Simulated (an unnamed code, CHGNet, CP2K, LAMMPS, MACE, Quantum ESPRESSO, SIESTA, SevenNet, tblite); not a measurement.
## Quantum ESPRESSO on Mg2+ TFSI- in gamma-butyrolactone at 370 K (110 atoms): settings compared

How far do other settings of Quantum ESPRESSO move the forces in Mg2+ TFSI- in gamma-butyrolactone at 370 K (110 atoms)? One run of the same program serves as the yardstick.

Method: the method is named at each step, in Quantum ESPRESSO 7.5.

### Step 1. The structure

The cell holds 110 atoms: 4 N, 8 S, 24 O, 24 C, 24 F, 24 H and 2 Mg. Its edges and angles: a = 11.534 Å, b = 11.534 Å, c = 11.534 Å, α = 90.0°, β = 90.0°, γ = 90.0°. 4 gamma-butyrolactone, 2 Mg2+, 4 TFSI- placed at random, at 1.64 g/cm³; overlaps pushed apart, then 10 ps at 550 K with divalent ions of Li, Roberts, Chakravorty and Merz (J. Chem. Theory Comput. 9, 2733 (2013)); MMFF94 bonds, angles, torsions, charges and radii (Halgren, J. Comput. Chem. 17, 490 (1996)) in harmonic and 12-6 forms; charges of ions scaled by 0.8. Snapshot after 30 ps at 370 K and fixed volume.

The yardstick, on the same geometry:

```
method                                           : Kohn-Sham DFT, PBE, SSSP efficiency 1.3.0 pseudopotentials, plane waves (Quantum ESPRESSO 7.5); sssp-pbe-1.3.0-efficiency, cutoffs 60/480 Ry, Γ point
r.m.s. force component                           : 1.199 eV/Å
longest force                                    : 5.943 eV/Å
pressure                                         : 3.483 GPa
gap (highest filled to lowest empty level) : 3.681 eV
time                                             : 2.9 min on 4 MPI ranks of Arm Neoverse V2, shared host
CPU time                                         : 12 min
```

### Step 2. PBE, sssp-1.3.0-efficiency, 35/280 Ry

Method: Kohn-Sham DFT, PBE, SSSP efficiency 1.3.0 pseudopotentials, plane waves.

pw.in

```
&control
  calculation = 'scf'
  pseudo_dir = './pseudo'
  outdir = './tmp'
  disk_io = 'none'
  tprnfor = .true.
  tstress = .true.
/
&system
  ibrav = 0
  nat = 110
  ntyp = 7
  ecutwfc = 35
  ecutrho = 280
  nosym = .true.
  occupations = 'smearing'
  smearing = 'fd'
  degauss = 0.003675
/
&electrons
  conv_thr = 5.5e-07
  electron_maxstep = 100
  mixing_beta = 0.4
  mixing_mode = 'plain'
  diagonalization = 'david'
/
ATOMIC_SPECIES
N 14.007 N.upf
S 32.060 S.upf
O 15.999 O.upf
C 12.011 C.upf
F 18.998 F.upf
H 1.008 H.upf
Mg 24.305 Mg.upf
CELL_PARAMETERS angstrom
11.53383 0.00000 0.00000
0.00000 11.53383 0.00000
0.00000 0.00000 11.53383
ATOMIC_POSITIONS crystal
N 0.32052 0.00396 0.69988
S 0.19182 0.05137 0.69700
O 0.11005 0.00051 0.61849
O 0.14337 0.07327 0.81219
C 0.22230 0.20135 0.64295
F 0.31152 0.25087 0.70530
F 0.25566 0.20625 0.52764
F 0.13139 0.27676 0.65219
S 0.38242 0.02243 0.57980
O 0.31436 0.01647 0.47443
O 0.47528 0.11265 0.57506
C 0.45514 0.87457 0.58705
F 0.55696 0.87823 0.64536
F 0.37781 0.80316 0.64052
F 0.47619 0.84275 0.47631
N 0.05284 0.56982 0.45117
S 0.94101 0.63084 0.40770
O 0.93669 0.74887 0.43985
O 0.91758 0.62202 0.28445
C 0.83878 0.53887 0.47143
F 0.73264 0.58853 0.48705
F 0.82307 0.43851 0.41181
F 0.87630 0.50182 0.57839
S 0.14961 0.65514 0.46948
O 0.21999 0.67721 0.36752
O 0.12542 0.75816 0.54476
C 0.23050 0.56676 0.55122
F 0.19360 0.56960 0.66262
F 0.24063 0.45324 0.51796
F 0.34352 0.60408 0.54384
N 0.68008 0.95544 0.41882
S 0.78812 0.03944 0.41545
O 0.88723 0.99531 0.47630
O 0.81590 0.10065 0.31056
C 0.74489 0.16501 0.50820
F 0.71292 0.13564 0.61592
F 0.83739 0.24126 0.51278
F 0.65378 0.22298 0.45424
S 0.67810 0.87847 0.30482
O 0.79194 0.84942 0.25533
O 0.59793 0.78172 0.30814
C 0.61433 0.97794 0.20464
F 0.58680 0.08156 0.26037
F 0.68739 0.00105 0.11496
F 0.51140 0.93879 0.15604
N 0.73068 0.77779 0.77576
S 0.85926 0.82750 0.77439
O 0.93304 0.77554 0.85954
O 0.92036 0.84353 0.66543
C 0.84728 0.98069 0.82119
F 0.90368 0.05236 0.74354
F 0.73202 0.01801 0.83207
F 0.89742 0.99380 0.92785
S 0.67436 0.76120 0.89654
O 0.75732 0.74491 0.99101
O 0.57167 0.83148 0.91489
[... 50 atom lines left out ...]
H 0.32912 0.86972 0.00207
H 0.26444 0.81931 0.87110
Mg 0.84325 0.70737 0.13112
Mg 0.01203 0.89066 0.51212
K_POINTS gamma
```

The run is started by

```sh
$ OMP_NUM_THREADS=1 mpirun -np 2 pw.x -in pw.in > output.txt
```

Log:

```text
Program PWSCF
     gamma-point specific algorithms are used
     Parallelization info
     sticks:   dense  smooth     PW     G-vecs:    dense   smooth      PW
     Min        5290    2639    657               409570   144545   18128
     Max        5291    2642    664               409575   144546   18129
     Sum       10581    5281   1321               819145   289091   36257
     bravais-lattice index     =            0
     lattice parameter (alat)  =      21.7958  a.u.
     unit-cell volume          =   10354.2164 (a.u.)^3
     number of atoms/cell      =          110
     number of atomic types    =            7
     number of electrons       =       504.00
     number of Kohn-Sham states=          302
     kinetic-energy cutoff     =      35.0000  Ry
     charge density cutoff     =     280.0000  Ry
     scf convergence threshold =      5.5E-07
     mixing beta               =       0.4000
     number of iterations used =            8  plain     mixing
     Exchange-correlation= SLA  PW   PBX  PBC
                           (   1   4   3   4   0   0   0)
     crystal axes: (cart. coord. in units of alat)
               a(1) = (   1.000000   0.000000   0.000000 )
               a(2) = (   0.000000   1.000000   0.000000 )
               a(3) = (   0.000000   0.000000   1.000000 )
     reciprocal axes: (cart. coord. in units 2 pi/alat)
               b(1) = (  1.000000  0.000000  0.000000 )
               b(2) = (  0.000000  1.000000  0.000000 )
               b(3) = (  0.000000  0.000000  1.000000 )
     PseudoPot. # 1 for N :
     Pseudo is Ultrasoft + core correction, Zval =  5.0
     PseudoPot. # 2 for S :
     Pseudo is Ultrasoft + core correction, Zval =  6.0
     PseudoPot. # 3 for O :
     Pseudo is Projector augmented-wave + core cor, Zval =  6.0
     PseudoPot. # 4 for C :
     Pseudo is Projector augmented-wave + core cor, Zval =  4.0
     PseudoPot. # 5 for F :
     Pseudo is Ultrasoft, Zval =  7.0
     PseudoPot. # 6 for H :
     Pseudo is Ultrasoft, Zval =  1.0
     PseudoPot. # 7 for Mg:
     Pseudo is Projector augmented-wave + core cor, Zval =  2.0
     atomic species   valence    mass     pseudopotential
     N                 5.00    14.00700     N ( 1.00)
     S                 6.00    32.06000     S ( 1.00)
     O                 6.00    15.99900     O ( 1.00)
     C                 4.00    12.01100     C ( 1.00)
     F                 7.00    18.99800     F ( 1.00)
     H                 1.00     1.00800     H ( 1.00)
     Mg                2.00    24.30500     Mg( 1.00)
     No symmetry found
   Cartesian axes
     number of k points=     1  Fermi-Dirac smearing, width (Ry)=  0.0037
                       cart. coord. in units 2pi/alat
        k(    1) = (   0.0000000   0.0000000   0.0000000), wk =   2.0000000
     Dense  grid:   409573 G-vectors     FFT dimensions: ( 120, 120, 120)
     Smooth grid:   144546 G-vectors     FFT dimensions: (  90,  90,  90)
     Check: negative core charge=   -0.000003
     Initial potential from superposition of free atoms
     starting charge     503.9966, renormalised to     504.0000
     Starting wfcs are  368 randomized atomic wfcs
     Self-consistent Calculation
     iteration #  1     ecut=    35.00 Ry     beta= 0.40
     negative rho (up, down):  1.376E-07 0.000E+00
     total energy              =   -2973.52482482 Ry
     estimated scf accuracy    <      15.92956415 Ry
     iteration #  2     ecut=    35.00 Ry     beta= 0.40
     negative rho (up, down):  1.092E-06 0.000E+00
     total energy              =   -2976.87130970 Ry
     estimated scf accuracy    <       1.98703951 Ry
     iteration #  3     ecut=    35.00 Ry     beta= 0.40
     negative rho (up, down):  2.465E-06 0.000E+00
     total energy              =   -2977.01745824 Ry
     estimated scf accuracy    <       0.42642478 Ry
     iteration #  4     ecut=    35.00 Ry     beta= 0.40
     negative rho (up, down):  8.847E-06 0.000E+00
     total energy              =   -2977.03405947 Ry
     estimated scf accuracy    <       0.10862543 Ry
     iteration #  5     ecut=    35.00 Ry     beta= 0.40
     negative rho (up, down):  9.813E-06 0.000E+00
     total energy              =   -2977.04221086 Ry
     estimated scf accuracy    <       0.01166165 Ry
     iteration #  6     ecut=    35.00 Ry     beta= 0.40
     negative rho (up, down):  8.934E-06 0.000E+00
     total energy              =   -2977.04427426 Ry
     estimated scf accuracy    <       0.00143411 Ry
     iteration #  7     ecut=    35.00 Ry     beta= 0.40
[...]
total energy              =   -2977.04447514 Ry
     estimated scf accuracy    <       0.00023103 Ry
     iteration #  8     ecut=    35.00 Ry     beta= 0.40
[...]
total energy              =   -2977.04451156 Ry
     estimated scf accuracy    <       0.00002514 Ry
     iteration #  9     ecut=    35.00 Ry     beta= 0.40
[...]
total energy              =   -2977.04451582 Ry
     estimated scf accuracy    <       0.00000449 Ry
     iteration # 10     ecut=    35.00 Ry     beta= 0.40
[...]
total energy              =   -2977.04451687 Ry
     estimated scf accuracy    <       0.00000061 Ry
     iteration # 11     ecut=    35.00 Ry     beta= 0.40
     negative rho (up, down):  8.413E-06 0.000E+00
     End of self-consistent calculation
          k = 0.0000 0.0000 0.0000 ( 18129 PWs)   bands (ev):
   -27.6485 -27.4910 -27.3112 -26.8304 -26.7494 -26.5529 -26.4979 -26.4427
   -25.5262 -25.2918 -25.2433 -25.0015 -24.8806 -24.7934 -24.7834 -24.7025
   -24.5981 -24.5553 -24.4480 -24.3921 -24.3500 -24.3493 -24.2938 -24.1705
   -24.1628 -23.2116 -23.0206 -22.8256 -22.7351 -22.6996 -22.5759 -22.5448
   -22.4128 -21.9668 -21.7871 -21.2958 -20.6827 -20.5353 -20.4581 -20.1553
   -20.0997 -19.8689 -19.8516 -19.6709 -19.6026 -19.5055 -19.3005 -18.7973
[...]
6.0109   6.1031   6.1899   6.2556   6.3015   6.3385   6.4035   6.5556
     6.6106   6.6667   6.7110   6.7738   6.8819   6.9267   6.9791   7.0427
     7.0993   7.1528   7.2413   7.3229   7.4305   7.4484   7.4785   7.5304
     7.6356   7.7068   7.7616   7.8557   7.8604   7.9050
     the Fermi energy is     1.5512 ev
!    total energy              =   -2977.04451723 Ry
     estimated scf accuracy    <       0.00000008 Ry
     smearing contrib. (-TS)   =      -0.00000000 Ry
     internal energy E=F+TS    =   -2977.04451723 Ry
     The total energy is F=E-TS. E is the sum of the following terms:
     one-electron contribution =   -3141.52752695 Ry
     hartree contribution      =    1767.39225542 Ry
     xc contribution           =    -625.70659041 Ry
     ewald contribution        =    -538.23103716 Ry
     one-center paw contrib.   =    -438.97161813 Ry
     convergence has been achieved in  11 iterations
     negative rho (up, down):  8.413E-06 0.000E+00
     Forces acting on atoms (cartesian axes, Ry/au):
     atom    1 type  1   force =    -0.06810715    0.02696394    0.04048410
     atom    2 type  2   force =     0.00112970    0.07697862    0.10321755
     atom    3 type  3   force =    -0.03120992   -0.03434348   -0.05809024
     atom    4 type  3   force =     0.03412353   -0.01530636   -0.01626865
     atom    5 type  4   force =     0.01804544    0.08771426   -0.04424452
     atom    6 type  5   force =    -0.02588537   -0.02147763   -0.00178736
[...]
atom  108 type  6   force =     0.01547228    0.01234088   -0.02804540
     atom  109 type  7   force =     0.00018702    0.02562216    0.04427979
     atom  110 type  7   force =     0.02168615   -0.00052978    0.03577132
     Total force =     0.849673     Total SCF correction =     0.000449
     Computing stress (Cartesian axis) and pressure
     negative rho (up, down):  8.413E-06 0.000E+00
          total   stress  (Ry/bohr**3)                   (kbar)     P=      -15.41
  -0.00008219  -0.00002590   0.00004105          -12.09       -3.81        6.04
  -0.00002590  -0.00013728  -0.00003454           -3.81      -20.19       -5.08
   0.00004105  -0.00003454  -0.00009475            6.04       -5.08      -13.94
     Message from routine punch:
     Nothing written, as per user request (disk_io='none')
```

The job ended after 2.6 min (2 MPI ranks of Arm Neoverse V2, shared host; peak memory 1.9 GiB; 5.1 min of CPU time).

Banners, paths, timers and routine set-up lines are dropped from the logs unmarked, and long logs keep their key lines alone; longer cuts are marked.

Numbers from this run, and their distance from the reference:

```yaml
r_m_s_force_component: 1.203 eV/Å
r_m_s_difference_of_force_components: 20.77 meV/Å
longest_difference_of_force_vectors: 92.76 meV/Å
force_difference_over_r_m_s_force: 1.732 %
slope_of_forces_against_the_reference_s: 1.003
correlation_of_force_components: 0.9999
spacing_of_highest_filled_and_lowest_empty_level: 3.687 eV
gap_difference: 0.0068 eV
pressure: -1.541 GPa
pressure_difference: -5.024 GPa
energy_less_the_same_level_run_s: 64.91 meV/atom
r_m_s_force_difference_from_the_same_level_run: 20.77 meV/Å
```

This is a coarse setting, run to see what it loses.

Length of the force difference by element (eV/Å):

```
element  atoms    mean    most
      C     24   0.035   0.093
      F     24   0.023   0.027
      H     24   0.030   0.056
     Mg      2  0.0055  0.0055
      N      4   0.037   0.061
      O     24   0.045   0.070
      S      8   0.016   0.026
```

Levels nearest the highest filled one (eV from it): -1.21, -1.20, -1.15, -1.11, -1.00, -0.97, -0.94, -0.90, -0.85, -0.82, -0.45, 0.00, 3.69, 4.03, 4.08, 4.17, 4.38, 4.60, 4.80, 4.88, 5.10, 5.19, 5.31, 5.36.

Local excerpt of 10 atoms (numbers count through the whole input) about C27, which bears the longest force; x, y, z are measured from there.

```
atom      x      y      z  distance (Å)  bonds     Fx     Fy  Fz (eV/Å)
 C27   0.00   0.00   0.00          0.00      4   4.38  -3.01       2.76
 F28  -0.43   0.03   1.28          1.35      1   0.18  -0.21       0.24
 F29   0.12  -1.31  -0.38          1.37      1  -0.93   0.48      -0.12
 F30   1.30   0.43  -0.09          1.38      1  -0.30   0.25       0.63
 S24  -0.93   1.02  -0.94          1.67      4   2.27   4.98      -1.71
 N16  -2.05   0.04  -1.15          2.35      2  -2.83  -1.90      -0.65
 O25  -0.12   1.27  -2.12          2.48      1  -0.37   0.17      -0.13
 O26  -1.21   2.21  -0.07          2.52      2   0.68  -1.31      -0.52
 F14   1.70   2.73   1.03          3.37      1   0.90  -0.41      -0.38
 H69   2.66  -0.06  -2.22          3.46      1  -0.67  -0.06       0.55
```

Forces lie 1.7 % from the reference's, at 0.44 times its CPU time (on 2 against 4 cores).

Within one program, basis, potentials and functional, energies share a zero. Each run against its twin at the usual cutoff or grid and solver:

```
                                     run                              twin  Δ energy (meV/atom)  Δ force, r.m.s. (meV/Å)         CPU time over the twin's
QE PBE, sssp-1.3.0-efficiency, 35/280 Ry  sssp-1.3.0-efficiency, 60/480 Ry                 64.9                     20.8  0.44 (this twin ran on 4 cores)
```

### Step 3. Summary of results

* force difference from the reference: QE PBE, sssp-1.3.0-efficiency, 35/280 Ry (coarse), 1.7 %
* its CPU time: 5.1 min

**Reading.** Runs with settings chosen to be coarse differ by 1.7 % (QE PBE, sssp-1.3.0-efficiency, 35/280 Ry). One electronic-structure run takes under half the reference's CPU time: QE PBE, sssp-1.3.0-efficiency, 35/280 Ry, at 1.7 % in 5.1 min against 12 min; its pressure misses by -5.0 GPa. PBE gaps agree with the reference's 3.68 eV within 0.007 eV. In pressure, QE PBE, sssp-1.3.0-efficiency, 35/280 Ry misses by -5.0 GPa, at the same functional; a cutoff this low leaves a large Pulay stress. The reference's pressure holds the uncorrected Pulay stress of its 60 Ry basis, so small pressure differences, and their order, may be the reference's own error. The network of contacts between molecules at the start is that of the classical potential that made the cell, and needn't be the one that DFT or experiment would give. The reference's PBE has no dispersion term, which matters for the binding between molecules or layers. The density was typed from a rule of thumb and may lie off the real one at this temperature. The electronic-structure runs sample only Γ, in a cell whose shortest periodic width is 12 Å.

[Also dropped from logs without a mark: logging warnings of Python, and SIESTA's first energy breakdown and zero terms.]

[Logs are printed without paths, hosts, clocks, repeated set-up lines and the standing remarks that a program may print on its own settings, such as how far it seeks lower states.]

[Hosts, paths, dates, database ids (printed as entryN), source tags and the programs' standing remarks are cut or masked in the printed files.]

[The MMFF94 radii named for the starting cell were scaled by 0.96; in molecules described by MMFF94, hydrogen bound to N, O or S took a small fixed 12-6 site in their place.]
